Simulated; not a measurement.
# SiO2 (I2_12_12_1): bands and screening cutoff converge together

Wanted: the G0W0 gap of SiO2 (I2_12_12_1) over a grid of bands and cutoffs.

Method: G0W0 on LDA, plane waves, PAW; PAW set soft_1.

### 1. Starting point

It takes space group I2_12_12_1 (No. 24, orthorhombic). The conventional cell has a = 4.115 Å, b = 4.420 Å, c = 15.572 Å, α = 90.00°, β = 90.00°, γ = 90.00°. Si has 4 O at 1.62 to 1.63 Å nearest. Si has 4 O at 1.62 to 1.64 Å nearest. Nearest to O lie 2 Si at 1.62 to 1.63 Å. Nearest to O lie 2 Si at 1.62 Å. Nearest to O lie 2 Si at 1.64 Å. Farther neighbours and most contacts between anions are not listed.

Geometry: measured cell, ions relaxed with LDA. The runs that relaxed it are not among those shown.

### 2. 113 empty bands, screening to 50 eV

Now the one-shot GW correction: screening in the RPA, then the self-energy of the levels asked for. This step takes PAW set soft_1 files.

input.yaml reads:

```yaml
crystal:
  lattice:
    - [-2.0577, 2.21005, 7.7862]
    - [2.0577, -2.21005, 7.7862]
    - [2.0577, 2.21005, -7.7862]
  atoms:
    - { symbol: Si, position: [0.5607868973, 0.8107868973, 0.75] }
    - { symbol: Si, position: [0.9392131027, 0.6892131027, 0.25] }
    - { symbol: Si, position: [0.8127622467, 0.0627622467, 0.75] }
    - { symbol: Si, position: [0.6872377533, 0.4372377533, 0.25] }
    - { symbol: O, position: [0.7002343136, 0.367965519, 0.8113341253] }
    - { symbol: O, position: [0.0566313938, 0.8889001883, 0.6886658747] }
    - { symbol: O, position: [0.7997656864, 0.6110998117, 0.6677312054] }
    - { symbol: O, position: [0.4433686062, 0.132034481, 0.8322687946] }
    - { symbol: O, position: [0.25, 0.5792044113, 0.3292044113] }
    - { symbol: O, position: [0.75, 0.9207955887, 0.1707955887] }
    - { symbol: O, position: [0.5629544324, 0.75, 0.3129544324] }
    - { symbol: O, position: [0.9370455676, 0.25, 0.1870455676] }
kpoints:
  mp_grid: { grid: [4, 4, 4] }
hamiltonian:
  xc: lda
  pseudopotentials: { kind: paw, paw: { folder: soft_1 }, xc_functional: pbe }
scf:
  occupations: { method: fixed }
gw:
  n_empty_bands: 113
  ecut_chi: 50
  qp_bands: [v4, c4]
  qp_kpoints: band_edges
  screening: { model: contour_deformation }
```

On the command line:

```console
> dft run input.yaml --threads 3 --pin off --max-ram 92160MiB --backend cuda --events-out ev --progress --plain --runs-dir out --devices 1 --max-vram 13GiB
```

Numbers of over 12 decimals in the logs are rounded to 6 here.

What it wrote:

```text
GPUs: using 1 of 1 available (devices: 1).
Engine: dft, x86_64-unknown-linux-gnu
Pseudopotentials: kind: paw
Pseudopotential: Si, paw, valence charge 4, recommended cutoff 420 eV (normal), soft_1/Si.paw
Pseudopotential: O, paw, valence charge 6, recommended cutoff 420 eV (normal), soft_1/O.paw
Functional definition: SPW92
  exchange = slater_x
  correlation = pw_c
device memory: the entry about to start is reckoned to put 4.3 GiB on a device that reports 45.8 GiB free (of which the cap on the GPU budget leaves the run 13.0 GiB)
GPU FFT provider: cuFFT
GPU libraries: cuBLAS 13.8.2, cuFFT 12.4.0, cuSOLVER 12.3.4
Crystal: 12 atoms, lattice volume = 141.635 Å³
Basis set: ecut = 420 eV, 2739 PW (Γ)
Bands: 44, of which v1, the nominal top of the filled ones, is band 32 counted from 1 (31 counted from 0)
Symmetry: 4 space group operations
Space group: I212121 (ITA 24), of the structure as read, at distance tolerance 5.2e-5 Å
k-points: 18 of 64 (time reversal used)
Non-local potential: Si, projectors of the file, l = 0: 2, l = 1: 2, l = 2: 1
Non-local potential: O, projectors of the file, l = 0: 2, l = 1: 2, l = 2: 1
PAW form: soft (Blöchl's): semilocal exchange-correlation on the pseudo side does not see the compensation charge
PAW frozen core: Si, regenerated for the run's functional, and the local potential with it (the file was generated under x = pbe(κ = 0.804, μ = 0.219515), c = pbe(β = 0.066725))
PAW frozen core: O, regenerated for the run's functional, and the local potential with it (the file was generated under x = pbe(κ = 0.804, μ = 0.219515), c = pbe(β = 0.066725))
PAW one-centre angular grid: Si, 110 points (default); XC on 64 Gauss nodes
PAW one-centre angular grid: O, 110 points (default); XC on 64 Gauss nodes
Initial density: superposition of atomic densities (chi_scale 0.1, normalization cell, long waves kept (reshape's long-wave potential 0.04 eV rms))
Initial wavefunctions: pseudopotential atomic-orbital guess
GPU buffer pool allocated for 216000 grid points (all kernels)
GPU transforms: local potential and band sums: pruned to the plane-wave sphere, on 60×60×60
Functional: x = slater, c = lda
SCF iter   1: F=—  HF=-6894.859217 eV  |F-HF|=—  |Δ(HF+E_count)|=         —  Δρ=1.24e-1  dr2=1.94e1  ethr=3.10e-3  ⟨swp⟩=5.0  Hψ=3238  notcnv=0  defer=154
preconditioner: auto → Resta (q_TF=auto, 2.390 Å⁻¹)  ε∞=3.0  [insulator: Δε(μ)=6.776 eV  Ē_g=17.630 eV  n_scr=32 (ndim 8)  ℏωp=25.0 eV  f_vac=0.007  ε∞_Penn≈3.0]
SCF iter   2: F=—  HF=-6889.419193 eV  |F-HF|=—  |Δ(HF+E_count)|=    5.44e0  Δρ=4.37e-2  dr2=1.26e0  ethr=3.10e-3  ⟨swp⟩=3.2  Hψ=1701  notcnv=0  defer=164
SCF iter   3: F=—  HF=-6889.130597 eV  |F-HF|=—  |Δ(HF+E_count)|=   2.89e-1  Δρ=2.05e-2  dr2=3.63e-1  ethr=1.96e-3  ⟨swp⟩=2.0  Hψ=740  notcnv=0  defer=175
SCF iter   4: F=—  HF=-6889.044497 eV  |F-HF|=—  |Δ(HF+E_count)|=   8.61e-2  Δρ=1.67e-3  dr2=2.86e-3  ethr=5.66e-4  ⟨swp⟩=2.8  Hψ=1198  notcnv=0  defer=179
SCF iter   5: F=—  HF=-6889.046127 eV  |F-HF|=—  |Δ(HF+E_count)|=   1.63e-3  Δρ=1.04e-3  dr2=1.09e-3  ethr=4.47e-6  ⟨swp⟩=2.5  Hψ=1327  notcnv=0  defer=180
SCF iter   6: F=—  HF=-6889.045909 eV  |F-HF|=—  |Δ(HF+E_count)|=   2.18e-4  Δρ=2.39e-4  dr2=7.17e-5  ethr=1.71e-6  ⟨swp⟩=2.0  Hψ=1260  notcnv=0  defer=180
SCF iter   7: F=—  HF=-6889.045907 eV  |F-HF|=—  |Δ(HF+E_count)|=   2.66e-6  Δρ=4.80e-5  dr2=3.27e-6  ethr=1.12e-7  ⟨swp⟩=2.0  Hψ=1211  notcnv=0  defer=161
SCF iter   8: F=—  HF=-6889.045908 eV  |F-HF|=—  |Δ(HF+E_count)|=   1.34e-6  Δρ=2.96e-5  dr2=9.11e-7  ethr=5.10e-9  ⟨swp⟩=2.0  Hψ=1158  notcnv=0  defer=163
SCF iter   9: F=-6889.045908 eV  HF=-6889.045908 eV  |F-HF|=1.00e-8  |Δ(HF+E_count)|=   1.53e-7  Δρ=7.36e-6  dr2=6.85e-8  ethr=1.56e-10  ⟨swp⟩=15.2  Hψ=4972  notcnv=0
SCF 1 converged in 9 iterations: F = -6889.045908 eV  dr2 = 6.85e-8
[...]
device memory: the entry about to start is reckoned to put 5.4 GiB on a device that reports 45.7 GiB free (of which the cap on the GPU budget leaves the run 13.0 GiB)
NSCF: frozen V_eff on 18 k-points
[...]
device memory: the entry about to start is reckoned to put 4.3 GiB on a device that reports 44.5 GiB free (of which the cap on the GPU budget leaves the run 13.0 GiB)
NSCF: frozen V_eff on 18 k-points
G₀W₀ screening: q 1/18
[... further progress lines ...]
device memory: the entry about to start is reckoned to put 1.3 GiB on a device that reports 35.8 GiB free (of which the cap on the GPU budget leaves the run 13.0 GiB)
NSCF: frozen V_eff on 1 k-points
device memory: the entry about to start is reckoned to put 1.3 GiB on a device that reports 35.8 GiB free (of which the cap on the GPU budget leaves the run 13.0 GiB)
NSCF: frozen V_eff on 1 k-points
device memory: the entry about to start is reckoned to put 1.3 GiB on a device that reports 35.8 GiB free (of which the cap on the GPU budget leaves the run 13.0 GiB)
NSCF: frozen V_eff on 1 k-points
SCF converged after 9 iterations
Free energy (F): -6889.045908 eV
Harris-Foulkes:  -6889.045908 eV  (|F-HF|=1.00e-8)
Internal energy: -6889.045908 eV  (E = F + TS)
E sigma→0 (E₀):  -6889.045908 eV
Fermi energy:    2.735069 eV
--- Per-component energies (eV) ---
  E_band       = -249.474846
  E_kinetic    = 1546.558152
  E_local      = -3756.016596  (includes V_loc(G=0)·N_el)
  E_nonlocal   = 527.859477
  E_hartree    = 1364.688596
  E_xc         = -792.098015
  E_vxc        = -923.041717  (∫ρ·V_xc dr)
  E_paw        = -3162.530302  (= ΣΔE_a)
  E_vpaw       = -374.216731  (= ΣTr[D̂ρ^β])
  E_aug_tail   = 0.006752  (compensation charges beyond the density's cutoff)
  E_ewald      = -2618.626666
  E_core_change = 1.112695  (= ΣΔE_core)
  E_smearing   = -0.000000  (= −TS)
  E_closure    = -0.000000  (closes the sum)
  Σ components = -6889.045908   (vs F -6889.045908, Δ=0.00e0)
--- Band table (eV; the first three rows and the last of 18) ---
  k-point 0: bands = [... 28 lower, 2.3663, 2.5430, 2.5802, 2.6885, 8.1358, 10.2741, 10.3624, 11.1313, ... 8 higher]
  k-point 1: bands = [... 28 lower, 2.2586, 2.4313, 2.6223, 2.6640, 9.7245, 10.7300, 11.2998, 11.5635, ... 8 higher]
  k-point 2: bands = [... 28 lower, 2.4255, 2.5357, 2.6970, 2.7351, 11.0257, 11.0701, 11.9928, 12.1134, ... 8 higher]
  k-point 17: bands = [... 28 lower, 2.3860, 2.5370, 2.5579, 2.7085, 8.9631, 9.6902, 10.1046, 10.5727, ... 8 higher]
--- G₀W₀: contour deformation, 5 samples at zero and on the imaginary axis and 2 off it, 64 q-points, 113 empty bands' worth ---
  eigenvalues of the whole cell's RPA ε∞ on this k-mesh (on a slab, of 1 + 4πα/V) = 2.3403, 2.6158, 2.6784; static W/v taken at q = 0 is 0.401631
  bands read: the sum over 145 bands ends inside a degenerate multiplet in 1 slot, whose members it reads at an even weight; the widest, k=10: bands 145 to 146 (counted from 1) at 1/2 each
  gw.qp_kpoints: band_edges: 18 of 18 stored k-points solved, in 1 pass; an edge of the gap read off the rows below is read off those points alone
    ik  band        ε_KS         Σx   Σc(E_QP)       V_xc       Z   E_QP_lin       E_QP  E_QP is
     0    29      2.3663   -26.2453     4.6394   -20.3506  0.8085     1.0964     1.1111  root
     0    30      2.5430   -26.4064     4.6081   -20.5536  0.8112     1.2845     1.2983  root
     0    31      2.5802   -26.5544     4.6710   -20.6773  0.8083     1.3606     1.3741  root
     0    32      2.6885   -26.5671     4.6096   -20.7644  0.8103     1.4826     1.4953  root
     0    33      8.1358    -8.9534    -3.5105   -14.1852  0.8630     9.8741     9.8571  root
     0    34     10.2741    -6.1686    -3.5652   -11.7260  0.8621    12.2913    12.2662  root
     0    35     10.3624    -8.2860    -3.6480   -14.1782  0.8496    12.6428    12.6066  root
     0    36     11.1313    -8.3367    -3.6413   -14.0630  0.8534    13.2471    13.2162  root
     1    29      2.2586   -26.3391     4.6411   -20.4734  0.8081     1.0200     1.0339  root
     1    30      2.4313   -26.3749     4.6139   -20.5194  0.8108     1.1759     1.1898  root
     1    31      2.6223   -26.5201     4.6436   -20.6677  0.8094     1.4002     1.4135  root
     1    32      2.6640   -26.6126     4.6481   -20.7643  0.8096     1.4509     1.4639  root
     1    33      9.7245    -9.9237    -3.5692   -15.5409  0.8528    11.8002    11.7723  root
     1    34     10.7300    -8.5140    -3.8181   -14.6372  0.8486    13.0747    13.0350  root
[...]
17    32      2.7085   -26.6686     4.6230   -20.8636  0.8106     1.5141     1.5265  root
    17    33      8.9631    -9.3644    -3.4602   -14.7124  0.8568    10.8733    10.8509  root
    17    34      9.6902    -9.4868    -3.5209   -14.9203  0.8573    11.6258    11.6028  root
    17    35     10.1046    -8.3649    -3.5544   -14.1147  0.8517    12.3328    12.3000  root
    17    36     10.5727    -7.1879    -3.5449   -12.8433  0.8579    12.7121    12.6832  root
```

The job ended after 28 s (1 × NVIDIA H100 80GB HBM3 (shared by 6 runs) with 3 threads of AMD EPYC 7R13 (Zen 3), shared host; peak memory 1.2 GiB).

The column dr2 measures how far the density is from self-consistency, as an energy; F and HF (Harris–Foulkes) agree once it is small.

Numbers from this step:

```yaml
bands_summed: 145
rpa_eps_infinity_on_this_mesh_eigenvalues: 2.340, 2.616, 2.678
plane_waves_in_the_screening_matrix: 121
q_points_in_the_mesh: 64
g0w0_gap_on_the_mesh: 8.293 eV
k_of_the_valence_top: 0, 0, -0.5
k_of_the_conduction_bottom: 0, 0, 0
starting_gap_on_the_mesh: 5.401 eV
z_at_the_valence_top: 0.8097
z_at_the_conduction_bottom: 0.8630
least_direct_g0w0_gap_on_the_computed_points: 8.362 eV
```

The gap on the mesh goes from 5.40 eV to 8.29 eV, a correction of +2.89 eV. Between the two edge states, bare exchange in place of the xc potential would open the gap by 11.05 eV, and correlation takes back 8.16 eV.

### 3. 590 empty bands, screening to 50 eV

input.yaml: that of step 2 with these lines changed.

```diff
@@ -26,3 +26,3 @@
 gw:
-  n_empty_bands: 113
+  n_empty_bands: 590
   ecut_chi: 50
```

What it wrote:

```text
GPUs: using 1 of 1 available (devices: 1).
[...]
GPU FFT provider: cuFFT
GPU libraries: cuBLAS 13.8.2, cuFFT 12.4.0, cuSOLVER 12.3.4
Crystal: 12 atoms, lattice volume = 141.635 Å³
Basis set: ecut = 420 eV, 2739 PW (Γ)
Bands: 44, of which v1, the nominal top of the filled ones, is band 32 counted from 1 (31 counted from 0)
Symmetry: 4 space group operations
[...]
k-points: 18 of 64 (time reversal used)
[...]
0    36     11.1313    -8.3367    -3.9650   -14.0630  0.8522    12.9139    12.8926  root
[...]
17    33      8.9631    -9.3644    -3.7579   -14.7124  0.8560    10.5686    10.5532  root
    17    34      9.6902    -9.4868    -3.8313   -14.9203  0.8563    11.3081    11.2925  root
    17    35     10.1046    -8.3649    -3.8748   -14.1147  0.8504    12.0027    11.9796  root
    17    36     10.5727    -7.1879    -3.8791   -12.8433  0.8565    12.3688    12.3490  root
[key lines of the parts left out:]
SCF converged after 9 iterations
Free energy (F): -6889.045908 eV
Fermi energy:    2.735069 eV
```

The job ended after 1.7 min (1 × NVIDIA H100 80GB HBM3 (shared by 6 runs) with 3 threads; peak memory 2 GiB; 3 min of CPU time).

Numbers from this step:

| Quantity | Value |
| --- | --- |
| bands summed | 622 |
| RPA ε∞ on this mesh (eigenvalues) | 2.347, 2.622, 2.684 |
| plane waves in the screening matrix | 121 |
| G0W0 gap on the mesh | 8.209 eV |
| k of the valence top | 0, 0, -0.5 |
| k of the conduction bottom | 0, 0, 0 |
| starting gap on the mesh | 5.401 eV |
| least direct G0W0 gap on the computed points | 8.276 eV |

Against the run with 4×4×4 mesh, 113 empty bands, screening to 50 eV, PAW set soft_1 files, the gap moves by −0.08 eV.

### 4. 321 empty bands, screening to 100 eV

Another rung: the empty bands reach about as high as the screening cutoff, so the two stay in balance.

input.yaml: that of step 3 with these lines changed.

```diff
@@ -26,4 +26,4 @@
 gw:
-  n_empty_bands: 590
-  ecut_chi: 50
+  n_empty_bands: 321
+  ecut_chi: 100
   qp_bands: [v4, c4]
```

What it wrote:

```text
GPUs: using 1 of 1 available (devices: 1).
[...]
GPU FFT provider: cuFFT
GPU libraries: cuBLAS 13.8.2, cuFFT 12.4.0, cuSOLVER 12.3.4
Crystal: 12 atoms, lattice volume = 141.635 Å³
Basis set: ecut = 420 eV, 2739 PW (Γ)
Bands: 44, of which v1, the nominal top of the filled ones, is band 32 counted from 1 (31 counted from 0)
Symmetry: 4 space group operations
[...]
k-points: 18 of 64 (time reversal used)
[...]
0    36     11.1313    -8.3367    -3.8757   -14.0630  0.8478    13.0051    12.9819  root
[...]
17    33      8.9631    -9.3644    -3.6286   -14.7124  0.8508    10.7002    10.6825  root
    17    34      9.6902    -9.4868    -3.6892   -14.9203  0.8512    11.4527    11.4345  root
    17    35     10.1046    -8.3649    -3.8242   -14.1147  0.8458    12.0545    12.0302  root
    17    36     10.5727    -7.1879    -3.8250   -12.8433  0.8530    12.4240    12.4030  root
[key lines of the parts left out:]
SCF converged after 9 iterations
Free energy (F): -6889.045908 eV
Fermi energy:    2.735069 eV
```

It took 70 s on 1 × NVIDIA H100 80GB HBM3 (shared by 6 runs) with 3 threads; peak memory 1.7 GiB; 2.1 min of CPU time.

The G0W0 gap on the mesh is 8.345 eV.

### 5. 1671 empty bands, screening to 100 eV

input.yaml: that of step 4 with these lines changed.

```diff
@@ -26,3 +26,3 @@
 gw:
-  n_empty_bands: 321
+  n_empty_bands: 1671
   ecut_chi: 100
```

What it wrote:

```text
GPUs: using 1 of 1 available (devices: 1).
[...]
GPU FFT provider: cuFFT
GPU libraries: cuBLAS 13.8.2, cuFFT 12.4.0, cuSOLVER 12.3.4
Crystal: 12 atoms, lattice volume = 141.635 Å³
Basis set: ecut = 420 eV, 2739 PW (Γ)
Bands: 44, of which v1, the nominal top of the filled ones, is band 32 counted from 1 (31 counted from 0)
Symmetry: 4 space group operations
[...]
k-points: 18 of 64 (time reversal used)
[...]
0    36     11.1313    -8.3367    -4.0259   -14.0630  0.8474    12.8511    12.8317  root
[...]
17    33      8.9631    -9.3644    -3.7752   -14.7124  0.8504    10.5505    10.5359  root
    17    34      9.6902    -9.4868    -3.8422   -14.9203  0.8508    11.2965    11.2815  root
    17    35     10.1046    -8.3649    -3.9666   -14.1147  0.8454    11.9085    11.8878  root
    17    36     10.5727    -7.1879    -3.9638   -12.8433  0.8526    12.2820    12.2642  root
[key lines of the parts left out:]
SCF converged after 9 iterations
Free energy (F): -6889.045908 eV
Fermi energy:    2.735069 eV
```

Wall time 7.9 min (1 × NVIDIA H100 80GB HBM3 (shared by 6 runs) with 3 threads); peak memory 5.2 GiB.

The G0W0 gap on the mesh is 8.360 eV.

### 6. 113 empty bands, screening to 150 eV

input.yaml: that of step 5 with these lines changed.

```diff
@@ -26,4 +26,4 @@
 gw:
-  n_empty_bands: 1671
-  ecut_chi: 100
+  n_empty_bands: 113
+  ecut_chi: 150
   qp_bands: [v4, c4]
```

What it wrote:

```text
GPUs: using 1 of 1 available (devices: 1).
[...]
GPU FFT provider: cuFFT
GPU libraries: cuBLAS 13.8.2, cuFFT 12.4.0, cuSOLVER 12.3.4
Crystal: 12 atoms, lattice volume = 141.635 Å³
Basis set: ecut = 420 eV, 2739 PW (Γ)
Bands: 44, of which v1, the nominal top of the filled ones, is band 32 counted from 1 (31 counted from 0)
Symmetry: 4 space group operations
[...]
k-points: 18 of 64 (time reversal used)
[...]
0    36     11.1313    -8.3367    -3.5422   -14.0630  0.8480    13.3483    13.3154  root
[...]
17    33      8.9631    -9.3644    -3.3045   -14.7124  0.8501    11.0318    11.0065  root
    17    34      9.6902    -9.4868    -3.3579   -14.9203  0.8504    11.7919    11.7658  root
    17    35     10.1046    -8.3649    -3.4631   -14.1147  0.8470    12.4263    12.3913  root
    17    36     10.5727    -7.1879    -3.4700   -12.8433  0.8545    12.7885    12.7580  root
[key lines of the parts left out:]
SCF converged after 9 iterations
Free energy (F): -6889.045908 eV
Fermi energy:    2.735069 eV
```

Wall time 23 s (1 × NVIDIA H100 80GB HBM3 (shared by 6 runs) with 3 threads); peak memory 2.1 GiB.

The G0W0 gap on the mesh is 8.331 eV.

(Continued in part 2 of 2.)

[Paths, hosts, dates, memory and timing lines, banners, echoed tables and standing remarks are left out of the program output.]

[Logs are printed without paths, hosts, clocks, repeated set-up lines and the standing remarks that a program may print on its own settings, such as how far it seeks lower states.]

[Runs of the session that timed out or met a known fault of the program may be left out.]

[Cells called generated may have been cut or substituted from an entry of the Crystallography Open Database or the Materials Project.]

[Hosts, paths, dates, database ids (printed as entryN), source tags and the programs' standing remarks are cut or masked in the printed files.]
